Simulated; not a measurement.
# Charge state 0 of C_Si-V_C (Si site 2) axial in SiC (P6_3mc)

How does the lattice of SiC (P6_3mc) respond to C_Si-V_C (Si site 2) axial at charge 0, and which states lie at the filling edge? The model is a cell of 96 host atoms with 1 site emptied and 1 C put on a site of the host.

Program: an electronic-structure code. Level of theory: plane-wave PAW DFT, PBE; relaxation and single points of a defect supercell. Results are calculated unless marked as measured.

### 1. Set-up

The cell holds 95 atoms: 47 Si and 48 C. Cell: a = 10.718 Å, b = 10.718 Å, c = 10.129 Å, α = 90.0°, β = 90.0°, γ = 120.0°. It derives from SiC (space group P6_3mc). Nearest the centre at fractional (0.667, 0.500, 0.844): C80 at 0.95 Å, Si82 at 2.38 Å, Si59 at 2.38 Å, Si84 at 2.38 Å, C88 at 2.39 Å, C65 at 2.39 Å, C90 at 2.39 Å, Si9 at 3.24 Å.

The host's dielectric constants go in as inputs: (7.02, 7.02, 7.32) for the electrons alone, (10.34, 10.34, 11.03) with the ions, from a response run on this crystal (DFPT, PBE) at that run's own cell.

The cell's shortest repeat is 10.1 Å.

Spin is on, and the cell's moment is fixed at 2 μB.

### 2. Relaxing the atoms, PBE

Random displacements of about 0.05 Å break the site symmetry at the start, so that the relaxation can reach a distorted minimum if there is one. Forces are taken at the zone centre alone. The moment is locked at 2 μB to get this spin state; other moments, where tried, are runs of their own.

File q0_M2.relax_smeared/input.yaml:

```yaml
crystal:
  lattice:
    - [4.6411886, 2.67959149, 0.0]
    - [-4.6411886, 2.67959149, 0.0]
    - [0.0, 0.0, 10.12929976]
  atoms:
    - { symbol: Si, position: [0.0, 0.0, 0.49984705] }
    - { symbol: Si, position: [0.33333333, 0.66666667, 0.49984705] }
    - { symbol: Si, position: [0.66666667, 0.33333333, 0.49984705] }
    - { symbol: Si, position: [0.0, 0.66666667, 0.24990202] }
    - { symbol: Si, position: [0.33333333, 0.33333333, 0.24990202] }
    - { symbol: Si, position: [0.66666667, 0.0, 0.24990202] }
    - { symbol: Si, position: [0.0, 0.33333333, 0.74990194] }
    - { symbol: Si, position: [0.33333333, 0.0, 0.74990194] }
    - { symbol: Si, position: [0.66666667, 0.66666667, 0.74990194] }
    - { symbol: Si, position: [0.0, 0.0, 0.99984698] }
    - { symbol: Si, position: [0.33333333, 0.66666667, 0.99984698] }
    - { symbol: Si, position: [0.66666667, 0.33333333, 0.99984698] }
    - { symbol: C, position: [0.0, 0.0, 0.18730022] }
    - { symbol: C, position: [0.33333333, 0.66666667, 0.18730022] }
    - { symbol: C, position: [0.66666667, 0.33333333, 0.18730022] }
    - { symbol: C, position: [0.0, 0.0, 0.68730009] }
    - { symbol: C, position: [0.33333333, 0.66666667, 0.68730009] }
    - { symbol: C, position: [0.66666667, 0.33333333, 0.68730009] }
    - { symbol: C, position: [0.0, 0.66666667, 0.43794092] }
    - { symbol: C, position: [0.33333333, 0.33333333, 0.43794092] }
    - { symbol: C, position: [0.66666667, 0.0, 0.43794092] }
    - { symbol: C, position: [0.0, 0.33333333, 0.93794079] }
    - { symbol: C, position: [0.33333333, 0.0, 0.93794079] }
    - { symbol: C, position: [0.66666667, 0.66666667, 0.93794079] }
  supercell: [2, 2, 1]
  defects: [{ substitution: { at: 79, symbol: C } }, { vacancy: 94 }]
basis:
  ecutwfc: 420
  xc_grid: 2
hamiltonian:
  xc: pbe
kpoints:
  mp_grid: { grid: [1, 1, 1] }
magnetization:
  spin_polarized: true
  initial_magnetization: 2
  spin_locking: { lock_magnetization: hard }
scf:
  occupations: { method: fermi_dirac, width: 0.01 }
  max_iter: 60
output:
  forces: true
  charged_corrections:
    epsilon: [7.02, 7.02, 7.32]
    static_epsilon: [10.34, 10.34, 11.03]
    defect_position: [0.666667, 0.5, 0.843921]
relax:
  f_tol: 0.01
  max_steps: 80
  random_displacement: { amplitude: 0.05, seed: 7098 }
checkpoint:
  write: "../q0_M2.relax_smeared.run"
  compress: false
  write_wavefunctions: true
  write_every: 100000
```

On the command line:

```sh
> dft run input.yaml --threads 4 --pin off --max-ram 9420MiB --backend cpu --events-out ev --progress --plain --runs-dir out
```

Numbers of over 12 decimals in the logs are rounded to 6 here.

Log:

```text
[... repeated set-up lines and file paths are left out, and long positions are rounded to six places ...]
Engine: dft, aarch64-unknown-linux-gnu
Pseudopotentials: kind: paw
Pseudopotential: Si, paw, valence charge 4, recommended cutoff 420 eV (normal), Si.paw
Pseudopotential: C, paw, valence charge 4, recommended cutoff 420 eV (normal), C.paw
Functional definition: PBE
  parameter kappa = 0.804
  parameter beta = 0.066725
  exchange = pbe_x(kappa = kappa, mu = beta*pi^2/3)
  correlation = pbe_c(beta = beta)
Crystal: 95 atoms, lattice volume = 1007.783 Å³
Basis set: ecut = 420 eV, 19671 PW (Γ), exchange–correlation on 144×144×144 points (8 copies of the dense FFT grid, shifted against one another)
Bands: 286, of which v1, the nominal top of the filled ones, is band 190 counted from 1 (189 counted from 0)
Symmetry: 1 space group operations
k-points: 1
Non-local potential: Si, projectors of the file, l = 0: 2, l = 1: 2, l = 2: 2
Non-local potential: C, projectors of the file, l = 0: 2, l = 1: 2, l = 2: 1
PAW form: soft (Blöchl's): semilocal exchange-correlation on the pseudo side does not see the compensation charge
PAW one-centre angular grid: Si, 110 points (default); XC on 64 Gauss nodes
PAW one-centre angular grid: C, 110 points (default); XC on 64 Gauss nodes
Initial density: superposition of atomic densities (chi_scale 0.1, normalization cell)
Starting moments: Σ|m| = 2 μB on 95 of 95 sites
Initial wavefunctions: pseudopotential atomic-orbital guess
Functional: x = pbe(κ = 0.804, μ = 0.219515), c = pbe(β = 0.066725)
SCF iter   1: F=—  HF=-42017.254132 eV  |F-HF|=—  |Δ(HF+E_count)|=         —  Δρ=7.47e-2 (↑7.36e-2 ↓7.47e-2)  dr2=2.80e2  dr2_m=1.42e-1  M=2.000 μB ∫|m|=2.001 μB  β_m=0.30  ethr=3.10e-3  ⟨swp⟩=6.0  Hψ=2608  notcnv=0  defer=45
preconditioner: auto → Resta (q_TF=auto, 2.319 Å⁻¹)  ε∞=4.3  [insulator: Δε(μ)=0.024 eV  Ē_g=12.591 eV  σ=0.010 eV  W_gap=0.54  n_scr=210 (ndim 8)  ℏωp=22.8 eV  f_vac=0.000  D(μ)=35.52/eV (n_scr^D=278)  ε∞_Penn≈4.3]
spin=Collinear: Resta preconditioning applied to the charge; magnetization (m = ρ↑ − ρ↓) channel mixes plain (no charge-response kernel on spin).
SCF iter   2: F=—  HF=-41958.047805 eV  |F-HF|=—  |Δ(HF+E_count)|=    5.92e1  Δρ=4.09e-2 (↑4.05e-2 ↓4.09e-2)  dr2=8.06e1  dr2_m=1.26e-1  M=2.000 μB ∫|m|=2.012 μB  β_m=0.47  ethr=3.10e-3  ⟨swp⟩=3.0  Hψ=1064  notcnv=0  defer=176
SCF iter   3: F=—  HF=-41935.792195 eV  |F-HF|=—  |Δ(HF+E_count)|=    2.23e1  Δρ=1.15e-2 (↑1.15e-2 ↓1.15e-2)  dr2=3.45e0  dr2_m=1.60e-2  M=2.000 μB ∫|m|=2.087 μB  β_m=0.65  ethr=3.10e-3  ⟨swp⟩=3.0  Hψ=929  notcnv=0  defer=176
SCF iter   4: F=—  HF=-41935.466775 eV  |F-HF|=—  |Δ(HF+E_count)|=   3.25e-1  Δρ=3.76e-3 (↑3.76e-3 ↓3.33e-3)  dr2=5.66e-1  dr2_m=4.02e-3  M=2.000 μB ∫|m|=2.117 μB  β_m=0.65  ethr=9.07e-4  ⟨swp⟩=2.0  Hψ=676  notcnv=0  defer=176
SCF iter   5: F=—  HF=-41935.463382 eV  |F-HF|=—  |Δ(HF+E_count)|=   3.39e-3  Δρ=9.18e-4 (↑8.56e-4 ↓9.18e-4)  dr2=3.86e-2  dr2_m=6.36e-4  M=2.000 μB ∫|m|=2.135 μB  β_m=0.70  ethr=1.49e-4  ⟨swp⟩=2.5  Hψ=731  notcnv=0  defer=176
SCF iter   6: F=—  HF=-41935.471033 eV  |F-HF|=—  |Δ(HF+E_count)|=   7.65e-3  Δρ=4.51e-4 (↑4.51e-4 ↓3.71e-4)  dr2=6.03e-3  dr2_m=1.24e-4  M=2.000 μB ∫|m|=2.140 μB  β_m=0.77  ethr=1.02e-5  ⟨swp⟩=3.0  Hψ=778  notcnv=0  defer=176
SCF iter   7: F=—  HF=-41935.474230 eV  |F-HF|=—  |Δ(HF+E_count)|=   3.20e-3  Δρ=1.33e-4 (↑1.32e-4 ↓1.33e-4)  dr2=6.48e-4  dr2_m=1.10e-5  M=2.000 μB ∫|m|=2.146 μB  β_m=0.81  ethr=1.59e-6  ⟨swp⟩=2.0  Hψ=737  notcnv=0  defer=176
SCF iter   8: F=—  HF=-41935.475617 eV  |F-HF|=—  |Δ(HF+E_count)|=   1.39e-3  Δρ=3.82e-5 (↑3.82e-5 ↓3.18e-5)  dr2=5.30e-5  dr2_m=1.53e-6  M=2.000 μB ∫|m|=2.148 μB  β_m=0.83  ethr=1.71e-7  ⟨swp⟩=2.0  Hψ=952  notcnv=0  defer=176
SCF iter   9: F=—  HF=-41935.475629 eV  |F-HF|=—  |Δ(HF+E_count)|=   1.12e-5  Δρ=1.26e-5 (↑1.26e-5 ↓9.49e-6)  dr2=5.14e-6  dr2_m=3.09e-7  M=2.000 μB ∫|m|=2.147 μB  β_m=0.89  ethr=1.39e-8  ⟨swp⟩=2.0  Hψ=714  notcnv=0  defer=176
SCF iter  10: F=—  HF=-41935.475631 eV  |F-HF|=—  |Δ(HF+E_count)|=   2.14e-6  Δρ=4.12e-6 (↑4.12e-6 ↓3.37e-6)  dr2=6.38e-7  dr2_m=3.84e-8  M=2.000 μB ∫|m|=2.147 μB  β_m=0.85  ethr=6.58e-10  ⟨swp⟩=3.5  Hψ=1342  notcnv=0
SCF iter  11: F=-41935.475631 eV  HF=-41935.475631 eV  |F-HF|=7.54e-9  |Δ(HF+E_count)|=   7.91e-8  Δρ=1.23e-6 (↑1.16e-6 ↓1.23e-6)  dr2=4.65e-8  dr2_m=5.61e-9  M=2.000 μB ∫|m|=2.147 μB  ethr=1.68e-10  ⟨swp⟩=3.0  Hψ=1196  notcnv=0
SCF 1 converged in 11 iterations: F = -41935.475631 eV  dr2 = 4.65e-8
  greatest PAW one-centre occupation: 0.692 electrons in one spin orbital (limit 2), on the C atom at site 79 (counted from 0), in its partial waves of l = 0
relax step   1: F+E_penalty+E_count = -41935.47563089 eV  Δ(F+E_penalty+E_count) = +0.000e0 eV  max|allowed force component| = 2.966e0 eV/Å  Δτ_max = 0.0000 Å  (11 SCF iters, dr2 threshold 2.50e-6 eV, accepted)
[... the SCF cycles and remarks between the steps are left out from here to the last step ...]
relax step   2: F+E_penalty+E_count = -41938.43051915 eV  Δ(F+E_penalty+E_count) = -2.955e0 eV  max|allowed force component| = 2.504e0 eV/Å  Δτ_max = 0.1949 Å  (7 SCF iters, dr2 threshold 1.00e-4 eV, accepted)
relax step   3: F+E_penalty+E_count = -41940.31784862 eV  Δ(F+E_penalty+E_count) = -1.887e0 eV  max|allowed force component| = 8.953e-1 eV/Å  Δτ_max = 0.1950 Å  (7 SCF iters, dr2 threshold 1.00e-4 eV, accepted)
relax step   4: F+E_penalty+E_count = -41940.40564612 eV  Δ(F+E_penalty+E_count) = -8.780e-2 eV  max|allowed force component| = 3.836e-1 eV/Å  Δτ_max = 0.1316 Å  (6 SCF iters, dr2 threshold 1.00e-4 eV, accepted)
relax step   5: F+E_penalty+E_count = -41940.45148277 eV  Δ(F+E_penalty+E_count) = -4.584e-2 eV  max|allowed force component| = 1.382e-1 eV/Å  Δτ_max = 0.0504 Å  (6 SCF iters, dr2 threshold 1.88e-5 eV, accepted)
relax step   6: F+E_penalty+E_count = -41940.45318852 eV  Δ(F+E_penalty+E_count) = -1.706e-3 eV  max|allowed force component| = 3.234e-2 eV/Å  Δτ_max = 0.0067 Å  (6 SCF iters, dr2 threshold 2.48e-6 eV, accepted)
relax step   7: F+E_penalty+E_count = -41940.45335845 eV  Δ(F+E_penalty+E_count) = -1.699e-4 eV  max|allowed force component| = 4.480e-3 eV/Å  Δτ_max = 0.0023 Å  (6 SCF iters, accepted)
relax step   8: F+E_penalty+E_count = -41940.45337147 eV  Δ(F+E_penalty+E_count) = -1.302e-5 eV  max|allowed force component| = 2.256e-2 eV/Å  Δτ_max = 0.0195 Å  (7 SCF iters, accepted)
relax step   9: F+E_penalty+E_count = -41940.45341135 eV  Δ(F+E_penalty+E_count) = -3.988e-5 eV  max|allowed force component| = 1.637e-2 eV/Å  Δτ_max = 0.0020 Å  (6 SCF iters, accepted)
[...]
relax step  15: F+E_penalty+E_count = -41940.24295318 eV  Δ(F+E_penalty+E_count) = +2.112e-1 eV  max|allowed force component| = 1.533e0 eV/Å  Δτ_max = 0.1957 Å  (8 SCF iters, dr2 threshold 1.93e-6 eV, rejected (line search))
relax step  16: F+E_penalty+E_count = -41940.45439580 eV  Δ(F+E_penalty+E_count) = -2.611e-4 eV  max|allowed force component| = 3.152e-2 eV/Å  Δτ_max = 0.0026 Å  (10 SCF iters, accepted)
relax step  17: F+E_penalty+E_count = -41940.45445381 eV  Δ(F+E_penalty+E_count) = -5.801e-5 eV  max|allowed force component| = 7.067e-2 eV/Å  Δτ_max = 0.0201 Å  (7 SCF iters, dr2 threshold 5.10e-7 eV, accepted)
relax step  18: F+E_penalty+E_count = -41940.45524168 eV  Δ(F+E_penalty+E_count) = -7.879e-4 eV  max|allowed force component| = 2.866e-2 eV/Å  Δτ_max = 0.0059 Å  (5 SCF iters, dr2 threshold 2.57e-6 eV, accepted)
relax step  19: F+E_penalty+E_count = -41940.45562400 eV  Δ(F+E_penalty+E_count) = -3.823e-4 eV  max|allowed force component| = 1.962e-2 eV/Å  Δτ_max = 0.0116 Å  (7 SCF iters, dr2 threshold 1.35e-7 eV, accepted)
relax step  20: F+E_penalty+E_count = -41940.45588820 eV  Δ(F+E_penalty+E_count) = -2.642e-4 eV  max|allowed force component| = 3.149e-2 eV/Å  Δτ_max = 0.0215 Å  (8 SCF iters, accepted)
relax step  21: F+E_penalty+E_count = -41940.45326515 eV  Δ(F+E_penalty+E_count) = +2.623e-3 eV  max|allowed force component| = 1.034e-1 eV/Å  Δτ_max = 0.0167 Å  (7 SCF iters, dr2 threshold 4.65e-7 eV, rejected (line search))
relax step  22: F+E_penalty+E_count = -41940.45603537 eV  Δ(F+E_penalty+E_count) = -1.472e-4 eV  max|allowed force component| = 2.166e-2 eV/Å  Δτ_max = 0.0060 Å  (7 SCF iters, accepted)
relax step  23: F+E_penalty+E_count = -41940.45614213 eV  Δ(F+E_penalty+E_count) = -1.068e-4 eV  max|allowed force component| = 1.018e-2 eV/Å  Δτ_max = 0.0048 Å  (6 SCF iters, dr2 threshold 2.22e-7 eV, accepted)
SCF iter   1: F=—  HF=-41940.455279 eV  |F-HF|=—  |Δ(HF+E_count)|=         —  Δρ=1.63e-4 (↑1.63e-4 ↓1.16e-4)  dr2=6.86e-4  dr2_m=3.59e-5  M=2.000 μB ∫|m|=2.212 μB  β_m=0.30  ethr=1.73e-6  ⟨swp⟩=5.5  Hψ=1462  notcnv=0  defer=176
SCF iter   2: F=—  HF=-41940.455210 eV  |F-HF|=—  |Δ(HF+E_count)|=   6.85e-5  Δρ=1.20e-4 (↑1.20e-4 ↓8.08e-5)  dr2=3.27e-4  dr2_m=2.18e-5  M=2.000 μB ∫|m|=2.212 μB  β_m=0.65  ethr=1.81e-7  ⟨swp⟩=1.0  Hψ=658  notcnv=0  defer=176
SCF iter   3: F=—  HF=-41940.455176 eV  |F-HF|=—  |Δ(HF+E_count)|=   3.42e-5  Δρ=2.67e-5 (↑2.67e-5 ↓1.25e-5)  dr2=1.15e-5  dr2_m=1.49e-6  M=2.000 μB ∫|m|=2.212 μB  β_m=0.70  ethr=8.60e-8  ⟨swp⟩=2.0  Hψ=753  notcnv=0  defer=176
SCF iter   4: F=—  HF=-41940.456182 eV  |F-HF|=—  |Δ(HF+E_count)|=   1.01e-3  Δρ=7.86e-6 (↑7.86e-6 ↓4.44e-6)  dr2=8.99e-7  dr2_m=1.58e-7  M=2.000 μB ∫|m|=2.212 μB  β_m=0.84  ethr=3.02e-9  ⟨swp⟩=2.5  Hψ=762  notcnv=0  defer=176
iter 5 did not close the SCF: its close was put off for a magnetic moment that had not settled (scf_convergence_deferred on its scf_iter line)
SCF iter   5: F=-41940.456183 eV  HF=-41940.456183 eV  |F-HF|=1.06e-9  |Δ(HF+E_count)|=   5.55e-7  Δρ=1.41e-6 (↑1.41e-6 ↓1.06e-6)  dr2=4.35e-8  dr2_m=5.83e-9  M=2.000 μB ∫|m|=2.212 μB  β_m=0.88  ethr=2.63e-11  ⟨swp⟩=4.5  Hψ=1802  notcnv=0
SCF iter   6: F=-41940.456183 eV  HF=-41940.456183 eV  |F-HF|=4.07e-10  |Δ(HF+E_count)|=   2.26e-8  Δρ=3.86e-7 (↑3.75e-7 ↓3.86e-7)  dr2=4.46e-9  dr2_m=4.54e-10  M=2.000 μB ∫|m|=2.212 μB  ethr=1.15e-11  ⟨swp⟩=1.5  Hψ=1471  notcnv=0
SCF 24 converged in 6 iterations: F = -41940.456183 eV  dr2 = 4.46e-9
relax step  24: F+E_penalty+E_count = -41940.45618275 eV  Δ(F+E_penalty+E_count) = -4.061e-5 eV  max|allowed force component| = 7.114e-3 eV/Å  Δτ_max = 0.0058 Å  (6 SCF iters, accepted)
NSCF: frozen V_eff on 1 k-points
the band table was solved once a step of the walk had ended and its energy, with any forces and stress, was formed, with the checks that follow a solve (2658 applications of the Hamiltonian). They found nothing against the state; [...]
SCF converged after 6 iterations
Stability checked in part: among states of this total moment the steps that led to this state did not find it unstable. No probe was made; neither looks for a lower state of another moment (fixed_total_moment; see scf.lower_state_search)
Magnetization: 2.0000 μB (191.0000 up, 189.0000 down)
Absolute magnetization: 2.2173 μB (∫|ρ↑−ρ↓|, with the PAW one-centre terms)
Spin contamination: 0.0090 ħ² per cell (⟨S²⟩ above its minimum at these occupations)
Per-site moments (μB) at R_I (Å): [(0.000501699, 0.780884), (0.000811977, 0.779949), (0.0010338, 0.780349), [... 92 left out ...]
Free energy (F): -41940.456183 eV
Harris-Foulkes:  -41940.456183 eV  (|F-HF|=4.07e-10)
Internal energy: -41940.456183 eV  (E = F + TS)
E sigma→0 (E₀):  -41940.456183 eV
Fermi energy:    10.860467 (↑ 11.105986, ↓ 10.005777) eV
--- Per-component energies (eV) ---
  E_band       = 1244.612656
  E_kinetic    = 6404.691842
  E_local      = -5258.961930  (includes V_loc(G=0)·N_el)
  E_nonlocal   = 2448.872322
  E_hartree    = 1626.633963
  E_xc         = -4983.412698
  E_vxc        = -5169.637410  (∫ρ·V_xc dr)
  E_paw        = -28861.619857  (= ΣΔE_a)
  E_vpaw       = -433.620595  (= ΣTr[D̂ρ^β])
  E_aug_tail   = 0.000587  (compensation charges beyond the density's cutoff)
  E_ewald      = -13316.660412
  E_smearing   = -0.000000  (= −TS)
  E_closure    = 0.000000  (closes the sum)
  Σ components = -41940.456183   (vs F -41940.456183, Δ=0.00e0)
--- Forces (eV/Å), atoms counted from 1 ---
  atom   1  Si    -0.00034344    -0.00003229    -0.00035732
  atom   2  Si    -0.00006377     0.00017293    -0.00037635
  [... 21 atoms left out ...]
  atom  24  C     -0.00150611     0.00012353     0.00083213
  [... 34 atoms left out ...]
  atom  59  Si    -0.00577171    -0.00351783     0.00019750
  [... 5 atoms left out ...]
  atom  65  C     -0.00145635     0.00040708    -0.00225118
  [... 14 atoms left out ...]
  atom  80  C      0.00093200    -0.00288892     0.00098703
  atom  81  Si    -0.00089443     0.00010880    -0.00073444
  atom  82  Si     0.00711438     0.00331113     0.00140880
  [... 1 atom left out ...]
  atom  84  Si    -0.00653540    -0.00209966     0.00089684
  [... 3 atoms left out ...]
  atom  88  C     -0.00052460    -0.00013734    -0.00195383
  [... 1 atom left out ...]
  atom  90  C     -0.00033954     0.00209492    -0.00201686
  [... 4 atoms left out ...]
  atom  95  C      0.00058813     0.00178687    -0.00032197
  max |Σ_I F_I| component: 8.13e-6 eV/Å
--- Band table (eV) ---
  k-point 0 ↑: bands = ["-6.3103", "-5.6719", "-4.9530", "-4.8323", [... 278 left out ...] "17.1025", "17.1538", "17.1771", "17.2048"]
  k-point 0 ↓: bands = ["-6.2305", "-5.5369", "-4.9368", "-4.8034", [... 278 left out ...] "17.1547", "17.1786", "17.2101", "17.2276"]
--- Relaxed structure (24 steps of the walk, 21 accepted, 0 SCFs on fresh bases) ---
  F+E_penalty+E_count = -41940.45618275 eV   max|allowed force component| = 7.114e-3 eV/Å
  atoms:
    - { symbol: Si, position: [-0.001627, -0.000651, 0.500774] }
    - { symbol: Si, position: [0.166644, 0.333380, 0.501159] }
    [... 21 atoms left out ...]
    - { symbol: C, position: [0.334303, 0.334464, 0.937579] }
    [... 34 atoms left out ...]
    - { symbol: Si, position: [0.677798, 0.350978, 1.003838] }
    [... 5 atoms left out ...]
    - { symbol: C, position: [0.667319, 0.355363, 0.687771] }
    [... 14 atoms left out ...]
    - { symbol: C, position: [0.666981, 0.500618, 0.701730] }
    - { symbol: Si, position: [0.827170, 0.824677, 0.750090] }
    - { symbol: Si, position: [0.497509, 0.500902, 1.005507] }
    [... 1 atom left out ...]
    - { symbol: Si, position: [0.826813, 0.649889, 1.003755] }
    [... 3 atoms left out ...]
    - { symbol: C, position: [0.521090, 0.500619, 0.688497] }
    [... 1 atom left out ...]
    - { symbol: C, position: [0.812536, 0.645836, 0.687753] }
    [... 4 atoms left out ...]
    - { symbol: C, position: [0.827872, 0.822031, 0.938511] }
```

It took 9.8 min on 4 threads of Arm Neoverse N1, shared host; peak memory 1.9 GiB; 38 min of CPU time.

The steps of the relaxation (22 of 24):

| step | energy less that of the first step (eV) | largest force component (eV/Å) |
| --- | --- | --- |
| 1 | 0.0000 | 2.9659 |
| 2 | -2.9549 | 2.5042 |
| 3 | -4.8422 | 0.8953 |
| 4 | -4.9300 | 0.3836 |
| 5 | -4.9759 | 0.1382 |
| 6 | -4.9776 | 0.0323 |
| 8 | -4.9777 | 0.0226 |
| 9 | -4.9778 | 0.0164 |
| 10 | -4.8071 | 1.0850 |
| 11 | -4.9779 | 0.0100 |
| 12 | -4.9779 | 0.0075 |
| 13 | -4.9780 | 0.0146 |
| 14 | -4.9785 | 0.0440 |
| 15 | -4.7673 | 1.5330 |
| 16 | -4.9788 | 0.0315 |
| 17 | -4.9788 | 0.0707 |
| 19 | -4.9800 | 0.0196 |
| 20 | -4.9803 | 0.0315 |
| 21 | -4.9776 | 0.1034 |
| 22 | -4.9804 | 0.0217 |
| 23 | -4.9805 | 0.0102 |
| 24 | -4.9806 | 0.0071 |

Relaxation steps 10, 15, 21 were tried and not accepted.

The atoms that moved most (Å, from the sites as typed, ahead of the random displacement, the mean shift of all atoms taken out):

| atom | dx | dy | dz | length |
| --- | --- | --- | --- | --- |
| C80 | 0.004 | 0.002 | -0.487 | 0.487 |
| C88 | 0.196 | 0.114 | 0.013 | 0.227 |
| C90 | 0.007 | -0.226 | 0.005 | 0.226 |
| C65 | -0.192 | 0.119 | 0.005 | 0.226 |
| Si84 | 0.102 | -0.128 | 0.040 | 0.168 |
| Si59 | -0.054 | 0.152 | 0.041 | 0.166 |
| C70 | -0.050 | 0.099 | 0.007 | 0.111 |
| C95 | 0.061 | -0.093 | 0.006 | 0.111 |

The largest force component ends at 0.0071 eV/Å, within the tolerance of 0.01 eV/Å. The energy fell by 4.98 eV, counted from the randomly displaced start.

Neighbours of the ideal centre at the end:

| atom | distance (Å) |
| --- | --- |
| C80 | 1.440 |
| C65 | 2.217 |
| C88 | 2.219 |
| C90 | 2.224 |
| Si59 | 2.319 |
| Si84 | 2.322 |
| Si82 | 2.446 |
| C70 | 3.128 |
| C95 | 3.139 |
| Si55 | 3.149 |
| Si81 | 3.160 |
| Si9 | 3.175 |
| Si57 | 3.176 |
| Si79 | 3.181 |
| Si31 | 3.181 |

Among the atoms that came to bonding distance: C65–C80 1.57 Å (from 1.90); C88–C80 1.57 Å (from 1.90); C90–C80 1.56 Å (from 1.90).

[end of part 1 of 2]

[Logs are printed without paths, hosts, clocks, repeated set-up lines and the standing remarks that a program may print on its own settings, such as how far it seeks lower states.]

[Hosts, paths, dates, database ids (printed as entryN), source tags and the programs' standing remarks are cut or masked in the printed files.]

[A defect's name tells the site on which it was built; relaxed atoms can leave that site.]

[For some hosts the program warned that the k-mesh of the response run may be too coarse for force constants and the static dielectric constant; such warnings are not shown here.]
